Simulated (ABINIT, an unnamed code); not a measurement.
Two runs on NaH (Fm-3m).

The structure is cubic, space group Fm-3m (No. 225). The conventional cell has a = 4.773 Å, b = 4.773 Å, c = 4.773 Å, α = 90.00°, β = 90.00°, γ = 90.00°. Na has 6 H at 2.39 Å nearest. Nearest to H lie 6 Na at 2.39 Å. Farther neighbours are not listed.

```
Na H
1.0
     0.00000    2.38642    2.38642
     2.38642    0.00000    2.38642
     2.38642    2.38642    0.00000
Na H
1 1
Direct
  0.00000 0.00000 0.00000
  0.50000 0.50000 0.50000
```

The cell and positions are those that the Materials Project relaxed with its own functionals (PBE, PBE+U or r2SCAN), kept fixed.

The first (ABINIT, G0W0 on PBE, norm-conserving files, 4×4×4 mesh, 38 bands, screening to 141.5 eV, Godby-Needs plasmon pole) moved the gap on the mesh from 3.83 eV to 6.00 eV.

Question: What gap does the second give (ABINIT, G0W0 on PBE, norm-conserving files, 4×4×4 mesh, 86 bands, screening to 217.7 eV, Godby-Needs plasmon pole)?

6.09 eV, that is +0.09 eV from the first. More bands and a higher cutoff deepen the correlation part, unequally for the two edges.

In the G0W0 run levels were corrected at 3 k points alone, so a gap called «on the mesh» is the least over those, and an edge elsewhere would be missed.

The 4×4×4 mesh is coarse for this cell, which bears on the long-range parts of exchange and screening.

Measured cost of this study's runs, whether or not they are used above (ABINIT, PBE, NaH, 2 atoms, cutoff 38 Ha), all on 1 thread of Arm Neoverse V2, shared host:

| run | k-mesh | bands | screening cutoff | frequencies | wall time |
| --- | --- | --- | --- | --- | --- |
| SCF | 8×8×8 | – | – | – | 11 s |
| states at fixed density | 4×4×4 | 94 | – | – | 22 s |
| screening | 4×4×4 | 38 | 5.2 Ha | plasmon pole | 5.7 s |
| G0W0 self-energy | 4×4×4 | 38 | 5.2 Ha | plasmon pole | 5.8 s |
| screening | 4×4×4 | 86 | 8 Ha | plasmon pole | 16 s |
| G0W0 self-energy | 4×4×4 | 86 | 8 Ha | plasmon pole | 23 s |

Each time is that of one step. Some steps read the files of earlier runs, which need not all be listed here.

[Paths, hosts, dates, memory and timing lines, banners, echoed tables and standing remarks are left out of the program output.]

[Logs are printed without paths, hosts, clocks, repeated set-up lines and the standing remarks that a program may print on its own settings, such as how far it seeks lower states.]

[Runs of the session that timed out or met a known fault of the program may be left out.]

[Hosts, paths, dates, database ids (printed as entryN), source tags and the programs' standing remarks are cut or masked in the printed files.]

[G0W0 gaps are taken among the corrected bands and points alone; a level outside them can change the order at an edge.]

[Where the unnamed code stands beside ABINIT at settings called matched, ABINIT's density can come from a denser mesh and the files from another edition; pairs whose starting gaps differed by over 0.03 eV were left out, so agreement reads better than it is.]
